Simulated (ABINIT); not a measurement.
# CaS (Oldhamite): G0W0 in ABINIT against the plane-wave cutoff

Aim: move the plane-wave cutoff of a G0W0 run on CaS (Oldhamite) over a wide range.

Method: LDA and many-body steps on it, plane waves, in ABINIT 10.8.3.

The database entry behind the starting cell differs from later determinations by our own check (0.1 to 0.3 % short, probably kX units), so it need not match the best structure at ambient conditions.

### Step 1. The structure

The structure is cubic, space group Fm-3m (No. 225). The conventional cell has a = 5.686 Å, b = 5.686 Å, c = 5.686 Å, α = 90.00°, β = 90.00°, γ = 90.00°. Nearest to Ca lie 6 S at 2.84 Å. Nearest to S lie 6 Ca at 2.84 Å. Farther neighbours and most contacts between anions are not listed.

The cell and positions come from the Crystallography Open Database and are kept as given unless a step says otherwise.

### Step 2. Empty states on the mesh, 4×4×4 mesh, 120 bands

This step: ABINIT 10.8.3; DFT, LDA, plane waves, norm-conserving pseudopotentials.

The sums over transitions need many empty states on a uniform mesh; this step solves for them.

Input file run.abi:

```
acell 3*1.0 Angstrom
rprim 
  -0.000000000000 2.843000000000 2.843000000000
  2.843000000000 -0.000000000000 2.843000000000
  2.843000000000 2.843000000000 -0.000000000000
ntypat 2
znucl 20 16
natom 2
typat 1 2
xred 
  0.000000000000 0.000000000000 0.000000000000
  0.500000000000 0.500000000000 0.500000000000
pp_dirpath "pseudos"
pseudos "Ca.upf, S.upf"
ecut 30
ngkpt 4 4 4
nshiftk 1
shiftk 0 0 0
kptopt 1
chksymbreak 0
irdden 1
istwfk *1
nband 120
prtvol 0
optdriver 6
gwr_task "HDIAGO"
paral_kgb 0
occopt 1
indata_prefix "in"
outdata_prefix "out"
tmpdata_prefix "tmp"
```

The run is started by

```
OMP_NUM_THREADS=1 mpirun -n 4 abinit run.abi > log
```

Numbers of over 12 decimals in the logs are rounded to 6 here.

The log of the run:

```text
.Version 10.8.3 of ABINIT. v10.8.2 released Aug 2026.

 Symmetries : space group Fm -3 m (#225); Bravais cF (face-center cubic)
[... echo of the input left out ...]
== DATASET  1 ==================================================================
-   mpi_nproc: 4, omp_nthreads: 1 (-1 if OMP is not activated)

--- !DatasetInfo
iteration_state: {dtset: 1, }
dimensions: {natom: 2, nkpt: 8, mband: 120, nsppol: 1, nspinor: 1, nspden: 1, mpw: 2468, }
cutoff_energies: {ecut:  30.0, pawecutdg:  -1.0, }
[...]
Indirect band gap semiconductor
 Fundamental gap:     2.141 (eV)
   VBM:     4.004 (eV) at k: [ 0.0000E+00,  0.0000E+00,  0.0000E+00]
   CBM:     6.144 (eV) at k: [ 5.0000E-01,  5.0000E-01,  0.0000E+00]
 Direct gap:         2.965 (eV) at k: [ 5.0000E-01,  5.0000E-01,  0.0000E+00]

== END DATASET(S) ==============================================================
================================================================================

 -outvars: echo values of variables after computation  --------
           etotal      0.0000000000E+00
            nband         120
             nkpt           8
          spgroup         225
 [... the other variables as echoed above ...]

 Calculation completed.
```

The job ended after 58 s (4 MPI ranks of Arm Neoverse N1, shared host; peak memory 1.5 GiB; 3.5 min of CPU time).

This step gave:

```yaml
gap: 2.141 eV
k_of_the_valence_top: 0, 0, 0
k_of_the_conduction_bottom: 0.5, 0.5, 0
least_direct_gap: 2.965 eV
k_points_computed: 8
lowest_point_of_the_top_converged_band_above_the_valence_top: 85.6003 eV
```

On this mesh the gap is 2.141 eV.

The density comes from a self-consistent run that is not shown.

### Step 3. Empty states on the mesh, 4×4×4 mesh, 42 bands

Edit run.abi of step 2 so:

```diff
@@ -14,3 +14,3 @@
 pseudos "Ca.upf, S.upf"
-ecut 30
+ecut 18
 ngkpt 4 4 4
@@ -22,3 +22,3 @@
 istwfk *1
-nband 120
+nband 42
 prtvol 0
```

The log of the run:

```text
[banner, memory and clock lines left out]
.Version 10.8.3 of ABINIT. v10.8.2 released Aug 2026.

 Symmetries : space group Fm -3 m (#225); Bravais cF (face-center cubic)
[... echo of the input left out ...]
== DATASET  1 ==================================================================
-   mpi_nproc: 4, omp_nthreads: 1 (-1 if OMP is not activated)

--- !DatasetInfo
iteration_state: {dtset: 1, }
dimensions: {natom: 2, nkpt: 8, mband: 42, nsppol: 1, nspinor: 1, nspden: 1, mpw: 1158, }
cutoff_energies: {ecut:  18.0, pawecutdg:  -1.0, }
[...]
Integrated=    1.6000E+01

 === KS gaps after direct diagonalization ===
 Indirect band gap semiconductor
 Fundamental gap:     2.189 (eV)
   VBM:     4.021 (eV) at k: [ 0.0000E+00,  0.0000E+00,  0.0000E+00]
   CBM:     6.210 (eV) at k: [ 5.0000E-01,  5.0000E-01,  0.0000E+00]
 Direct gap:         3.017 (eV) at k: [ 5.0000E-01,  5.0000E-01,  0.0000E+00]

== END DATASET(S) ==============================================================

 -outvars: echo values of variables after computation  --------
           etotal      0.0000000000E+00
            nband          42
             nkpt           8
          spgroup         225
 [... the other variables as echoed above ...]

 Calculation completed.
```

It took 9.4 s on 4 MPI ranks; peak memory 0.53 GiB.

Numbers from this step:

* gap: 2.189 eV
* k of the valence top: 0, 0, 0
* k of the conduction bottom: 0.5, 0.5, 0
* least direct gap: 3.017 eV
* k points computed: 8
* lowest point of the top converged band, above the valence top: 28.60 eV

On this mesh the gap is 2.189 eV.

### Step 4. Empty states on the mesh, 4×4×4 mesh, 38 bands

Edit run.abi of step 3 so:

```diff
@@ -14,3 +14,3 @@
 pseudos "Ca.upf, S.upf"
-ecut 18
+ecut 24
 ngkpt 4 4 4
@@ -20,10 +20,10 @@
 chksymbreak 0
+iscf -2
 irdden 1
 istwfk *1
-nband 42
+nband 38
+nbdbuf 4
+tolwfr 1e-09
+nstep 60
 prtvol 0
-optdriver 6
-gwr_task "HDIAGO"
-paral_kgb 0
-occopt 1
 indata_prefix "in"
```

The log of the run:

```text
.Version 10.8.3 of ABINIT. v10.8.2 released Aug 2026.

 Symmetries : space group Fm -3 m (#225); Bravais cF (face-center cubic)
[... echo of the input left out ...]
== DATASET  1 ==================================================================
-   mpi_nproc: 4, omp_nthreads: 1 (-1 if OMP is not activated)

--- !DatasetInfo
iteration_state: {dtset: 1, }
dimensions: {natom: 2, nkpt: 8, mband: 38, nsppol: 1, nspinor: 1, nspden: 1, mpw: 1807, }
cutoff_energies: {ecut:  24.0, pawecutdg:  -1.0, }
[...]
0.62645    0.62645    0.73345    0.73345    0.74891    0.74891    0.74891    1.02251
   1.07549    1.07549    1.07549    1.11132    1.11132    1.11132    1.13500    1.13500
   1.19878    1.19878    1.19878    1.52750    1.62021    1.62413
 prteigrs : prtvol=0 or 1, do not print more k-points.

== END DATASET(S) ==============================================================
================================================================================

 -outvars: echo values of variables after computation  --------
            nband          38
             nkpt           8
          spgroup         225
 [... the other variables as echoed above ...]

 Calculation completed.
```

It took 7.6 s on 4 MPI ranks; peak memory 0.24 GiB.

Numbers from this step:

```yaml
gap: 2.143 eV
k_of_the_valence_top: 0, 0, 0
k_of_the_conduction_bottom: 0.5, 0.5, 0
least_direct_gap: 2.967 eV
k_points_computed: 8
lowest_point_of_the_top_converged_band_above_the_valence_top: 28.62 eV
```

On this mesh the gap is 2.143 eV.

### Step 5. Empty states on the mesh, 4×4×4 mesh, 38 bands

Edit run.abi of step 4 so:

```diff
@@ -14,3 +14,3 @@
 pseudos "Ca.upf, S.upf"
-ecut 24
+ecut 38
 ngkpt 4 4 4
```

The log of the run:

```text
.Version 10.8.3 of ABINIT. v10.8.2 released Aug 2026.

 Symmetries : space group Fm -3 m (#225); Bravais cF (face-center cubic)
[... echo of the input left out ...]
== DATASET  1 ==================================================================
-   mpi_nproc: 4, omp_nthreads: 1 (-1 if OMP is not activated)

--- !DatasetInfo
iteration_state: {dtset: 1, }
dimensions: {natom: 2, nkpt: 8, mband: 38, nsppol: 1, nspinor: 1, nspden: 1, mpw: 3511, }
cutoff_energies: {ecut:  38.0, pawecutdg:  -1.0, }
[...]
0.62583    0.62583    0.73257    0.73257    0.74893    0.74893    0.74893    1.02214
   1.07543    1.07543    1.07543    1.11050    1.11050    1.11050    1.13473    1.13473
   1.19876    1.19876    1.19876    1.52721    1.61672    1.61860
 prteigrs : prtvol=0 or 1, do not print more k-points.

== END DATASET(S) ==============================================================
================================================================================

 -outvars: echo values of variables after computation  --------
            nband          38
             nkpt           8
          spgroup         225
 [... the other variables as echoed above ...]

 Calculation completed.
```

It took 14 s on 4 MPI ranks; peak memory 0.27 GiB; 53 s of CPU time.

Numbers from this step:

- gap: 2.141 eV
- k of the valence top: 0, 0, 0
- k of the conduction bottom: 0.5, 0.5, 0
- least direct gap: 2.965 eV
- k points computed: 8
- lowest point of the top converged band, above the valence top: 28.62 eV

On this mesh the gap is 2.141 eV.

### Step 6. Screening, 4×4×4 mesh, 34 bands, screening to 106.1 eV

The RPA dielectric matrix is built and inverted for each q.

This step: RPA screening on LDA, plane waves, norm-conserving pseudopotentials.

Edit run.abi of step 5 so:

```diff
@@ -14,3 +14,3 @@
 pseudos "Ca.upf, S.upf"
-ecut 38
+ecut 18
 ngkpt 4 4 4
@@ -20,10 +20,11 @@
 chksymbreak 0
-iscf -2
-irdden 1
 istwfk *1
-nband 38
-nbdbuf 4
-tolwfr 1e-09
-nstep 60
-prtvol 0
+occopt 1
+irdwfk 1
+optdriver 3
+nband 34
+ecuteps 3.9
+inclvkb 2
+awtr 1
+symchi 1
 indata_prefix "in"
```

The log of the run:

```text
.Version 10.8.3 of ABINIT. v10.8.2 released Aug 2026.

 Symmetries : space group Fm -3 m (#225); Bravais cF (face-center cubic)
[... echo of the input left out ...]
== DATASET  1 ==================================================================
-   mpi_nproc: 4, omp_nthreads: 1 (-1 if OMP is not activated)

--- !DatasetInfo
iteration_state: {dtset: 1, }
dimensions: {natom: 2, nkpt: 8, mband: 34, nsppol: 1, nspinor: 1, nspden: 1, mpw: 1158, }
cutoff_energies: {ecut:  18.0, pawecutdg:  -1.0, }
electrons: {nelect:   1.60000000E+01, charge:   0.00000000E+00, occopt:   1.00000000E+00, tsmear:   1.00000000E-02, }

 SCREENING: Calculation of the susceptibility and dielectric matrices

 Based on a program developped by R.W. Godby, V. Olevano, G. Onida, and L. Reining.
 Incorporated in ABINIT by V. Olevano, G.-M. Rignanese, and M. Torrent.
.Using double precision arithmetic ; gwpc =  8

[... cell and pseudopotentials left out ...]
--------------------------------------------------------------------------------

 ==== K-mesh for the wavefunctions ====
 Number of points in the irreducible wedge :     8
[... list of points left out ...]
 Together with 48 symmetry operations and time-reversal symmetry
 yields    64 points in the full Brillouin Zone.

 ==== Q-mesh for the screening function ====
 Number of points in the irreducible wedge :     8
[... list of points left out ...]
 Together with 48 symmetry operations and time-reversal symmetry
 yields    64 points in the full Brillouin Zone.

 setmesh: FFT mesh size selected  =    24x   24x   24
          total number of points  =        13824

 vcoul_init : cutoff-mode = AUXILIARY_FUNCTION
 q-points for optical limit:   1
     1)      0.000010    0.000020    0.000030

- screening: taking advantage of time-reversal symmetry
- Maximum band index for partially occupied states nbvw = 8
- Remaining bands to be divided among processors   nbcw = 26
- Number of bands treated by each node ~6

 Number of electrons calculated from density =   16.0000; Expected =   16.0000
 average of density, n =  0.051590
 r_s =    1.6664
 omega_plasma =   21.9097 [eV]

 calculating chi0 at frequencies [eV] :
  1    0.000000E+00    0.000000E+00
  2    0.000000E+00    2.190973E+01

--------------------------------------------------------------------------------
  q-point number  1        q = ( 0.000000, 0.000000, 0.000000) [r.l.u.]
--------------------------------------------------------------------------------
[... chi0 elements left out ...]
 For q-point:  0.000010 0.000020 0.000030
  dielectric constant =   5.3380
  dielectric constant without local fields =   6.2398

  Average fulfillment of the sum rule on Im[epsilon] for q-point    1 :     47.05  [%]
[... wings left out ...]
  q-point number  2        q = ( 0.250000, 0.000000, 0.000000) [r.l.u.]
--------------------------------------------------------------------------------
[... chi0 elements left out ...]
  Average fulfillment of the sum rule on Im[epsilon] for q-point    2 :     67.76  [%]

 [... 6 further q-points ...]
```

Run time: 9.1 s. Hardware: 4 MPI ranks; peak memory 0.38 GiB.

Numbers from this step:

```yaml
eps_infinity_with_local_fields_on_this_mesh_along_the_program_s_q_direction: 5.338
the_same_without_local_fields: 6.240
plasma_frequency: 21.91 eV
plane_waves_in_the_screening_matrix: 113
```

Local fields lower ε∞ by 14 %. On a Γ-centred mesh this coarse the value itself is usually too large, while a short band sum pulls it down.

### Step 7. 18 Ha

This step: G0W0 on LDA, plane waves, norm-conserving pseudopotentials.

Edit run.abi of step 6 so:

```diff
@@ -23,8 +23,17 @@
 irdwfk 1
-optdriver 3
+optdriver 4
 nband 34
+gwcalctyp 0
+ecutsigx 18
+symsigma 1
+nkptgw 2
+kptgw 
+  0.0000000000 0.0000000000 0.0000000000
+  0.5000000000 0.5000000000 0.0000000000
+bdgw 
+  6 12
+  7 10
 ecuteps 3.9
-inclvkb 2
-awtr 1
-symchi 1
+irdscr 1
+ppmodel 1
 indata_prefix "in"
```

The log of the run:

```text
.Version 10.8.3 of ABINIT. v10.8.2 released Aug 2026.

 Symmetries : space group Fm -3 m (#225); Bravais cF (face-center cubic)
[... echo of the input left out ...]
== DATASET  1 ==================================================================
-   mpi_nproc: 4, omp_nthreads: 1 (-1 if OMP is not activated)

--- !DatasetInfo
iteration_state: {dtset: 1, }
dimensions: {natom: 2, nkpt: 8, mband: 34, nsppol: 1, nspinor: 1, nspden: 1, mpw: 1158, }
cutoff_energies: {ecut:  18.0, pawecutdg:  -1.0, }
electrons: {nelect:   1.60000000E+01, charge:   0.00000000E+00, occopt:   1.00000000E+00, tsmear:   1.00000000E-02, }

 SIGMA: Calculation of the GW corrections

 Based on a program developped by R.W. Godby, V. Olevano, G. Onida, and L. Reining.
 Incorporated in ABINIT by V. Olevano, G.-M. Rignanese, and M. Torrent.
.Using double precision arithmetic ; gwpc =  8

[... cell and pseudopotentials left out ...]
--------------------------------------------------------------------------------

 ==== K-mesh for the wavefunctions ====
 Number of points in the irreducible wedge :     8
[... list of points left out ...]
 Together with 48 symmetry operations and time-reversal symmetry
 yields    64 points in the full Brillouin Zone.

 ==== Q-mesh for screening function ====
 Number of points in the irreducible wedge :     8
[... list of points left out ...]
 Together with 48 symmetry operations and time-reversal symmetry
 yields    64 points in the full Brillouin Zone.

 vcoul_init : cutoff-mode = AUXILIARY_FUNCTION
 q-points for optical limit:   1
     1)      0.000010    0.000020    0.000030
 setmesh: FFT mesh size selected  =    30x   30x   30
          total number of points  =        27000

 Number of electrons calculated from density =   16.0000; Expected =   16.0000
 average of density, n =  0.051590
 r_s =    1.6664
 omega_plasma =   21.9097 [eV]

 === KS Band Gaps ===
  >>>> For spin  1
   Minimum direct gap =   3.0172 [eV], located at k-point      :   0.5000  0.5000  0.0000
   Fundamental gap    =   2.1890 [eV], Top of valence bands at :   0.0000  0.0000  0.0000
                                       Bottom of conduction at :   0.5000  0.5000  0.0000
 SIGMA fundamental parameters:
 PLASMON POLE MODEL  1
 number of plane-waves for SigmaX                 1139
 number of plane-waves for SigmaC and W            113
 number of plane-waves for wavefunctions          1139
 number of bands                                    34
 number of independent spin polarizations            1
 number of spinorial components                      1
 number of k-points in IBZ                           8
 number of q-points in IBZ                           8
 number of symmetry operations                      48
 number of k-points in BZ                           64
 number of q-points in BZ                           64
 number of frequencies for dSigma/dE                 9
 frequency step for dSigma/dE [eV]                0.25
 number of omega for Sigma on real axis              0
 max omega for Sigma on real axis  [eV]           0.00
 zcut for avoiding poles [eV]                     0.10

 EPSILON^-1 parameters (SCR file):
 dimension of the eps^-1 matrix on file            113
 dimension of the eps^-1 matrix used               113
 number of plane-waves for wavefunctions          1139
 number of bands                                    34
 number of q-points in IBZ                           8
 number of frequencies                               2
 number of real frequencies                          1
 number of imag frequencies                          1

 matrix elements of self-energy operator (all in [eV])

 Perturbative Calculation

--- !SelfEnergy_ee
iteration_state: {dtset: 1, }
kpoint     : [   0.000,    0.000,    0.000, ]
spin       : 1
KS_gap     :    3.920
QP_gap     :    5.474
Delta_QP_KS:    1.554
data: !SigmaeeData |
     Band     E0 <VxcDFT>   SigX SigC(E0)      Z dSigC/dE  Sig(E)    E-E0       E
        6   4.021 -13.023 -16.107   2.393   0.788  -0.269 -13.568  -0.545   3.476
        7   4.021 -13.023 -16.107   2.393   0.788  -0.269 -13.568  -0.545   3.476
        8   4.021 -13.023 -16.107   2.393   0.788  -0.269 -13.568  -0.545   3.476
        9   7.941  -9.854  -5.077  -3.546   0.819  -0.221  -8.846   1.009   8.950
       10   8.084 -12.123  -6.010  -3.718   0.814  -0.228 -10.173   1.950  10.034
       11   8.084 -12.123  -6.010  -3.718   0.814  -0.228 -10.173   1.950  10.034
       12   8.084 -12.123  -6.010  -3.718   0.814  -0.228 -10.173   1.950  10.034

--- !SelfEnergy_ee
iteration_state: {dtset: 1, }
kpoint     : [   0.500,    0.500,    0.000, ]
spin       : 1
KS_gap     :    3.017
QP_gap     :    5.093
Delta_QP_KS:    2.076
data: !SigmaeeData |
     Band     E0 <VxcDFT>   SigX SigC(E0)      Z dSigC/dE  Sig(E)    E-E0       E
        7   3.193 -12.592 -15.988   2.578   0.785  -0.273 -13.235  -0.643   2.550
        8   3.193 -12.592 -15.988   2.578   0.785  -0.273 -13.235  -0.643   2.550
        9   6.210 -10.328  -5.323  -3.262   0.822  -0.216  -8.895   1.433   7.644
       10   9.648 -14.820  -7.928  -3.736   0.810  -0.235 -12.265   2.556  12.204

== END DATASET(S) ==============================================================
================================================================================

 -outvars: echo values of variables after computation  --------
           etotal      0.0000000000E+00
            nband          34
             nkpt           8
          spgroup         225
 [... the other variables as echoed above ...]

 Calculation completed.
```

Wall time 4.9 s (4 MPI ranks); peak memory 0.37 GiB.

This step gave:

```yaml
g0w0_gap_on_the_points_computed: 4.168 eV
starting_gap_on_the_mesh: 2.189 eV
k_of_the_valence_top: 0, 0, 0
k_of_the_conduction_bottom: 0.5, 0.5, 0
z_at_the_valence_top: 0.788
z_at_the_conduction_bottom: 0.822
least_direct_g0w0_gap_on_the_computed_points: 5.094 eV
```

[end of part 1 of 2]

[Paths, hosts, dates, memory and timing lines, banners, echoed tables and standing remarks are left out of the program output.]

[Logs are printed without paths, hosts, clocks, repeated set-up lines and the standing remarks that a program may print on its own settings, such as how far it seeks lower states.]

[Runs of the session that timed out or met a known fault of the program may be left out.]

[Hosts, paths, dates, database ids (printed as entryN), source tags and the programs' standing remarks are cut or masked in the printed files.]

[G0W0 gaps are taken among the corrected bands and points alone; a level outside them can change the order at an edge.]

[Where the unnamed code stands beside ABINIT at settings called matched, ABINIT's density can come from a denser mesh and the files from another edition; pairs whose starting gaps differed by over 0.03 eV were left out, so agreement reads better than it is.]
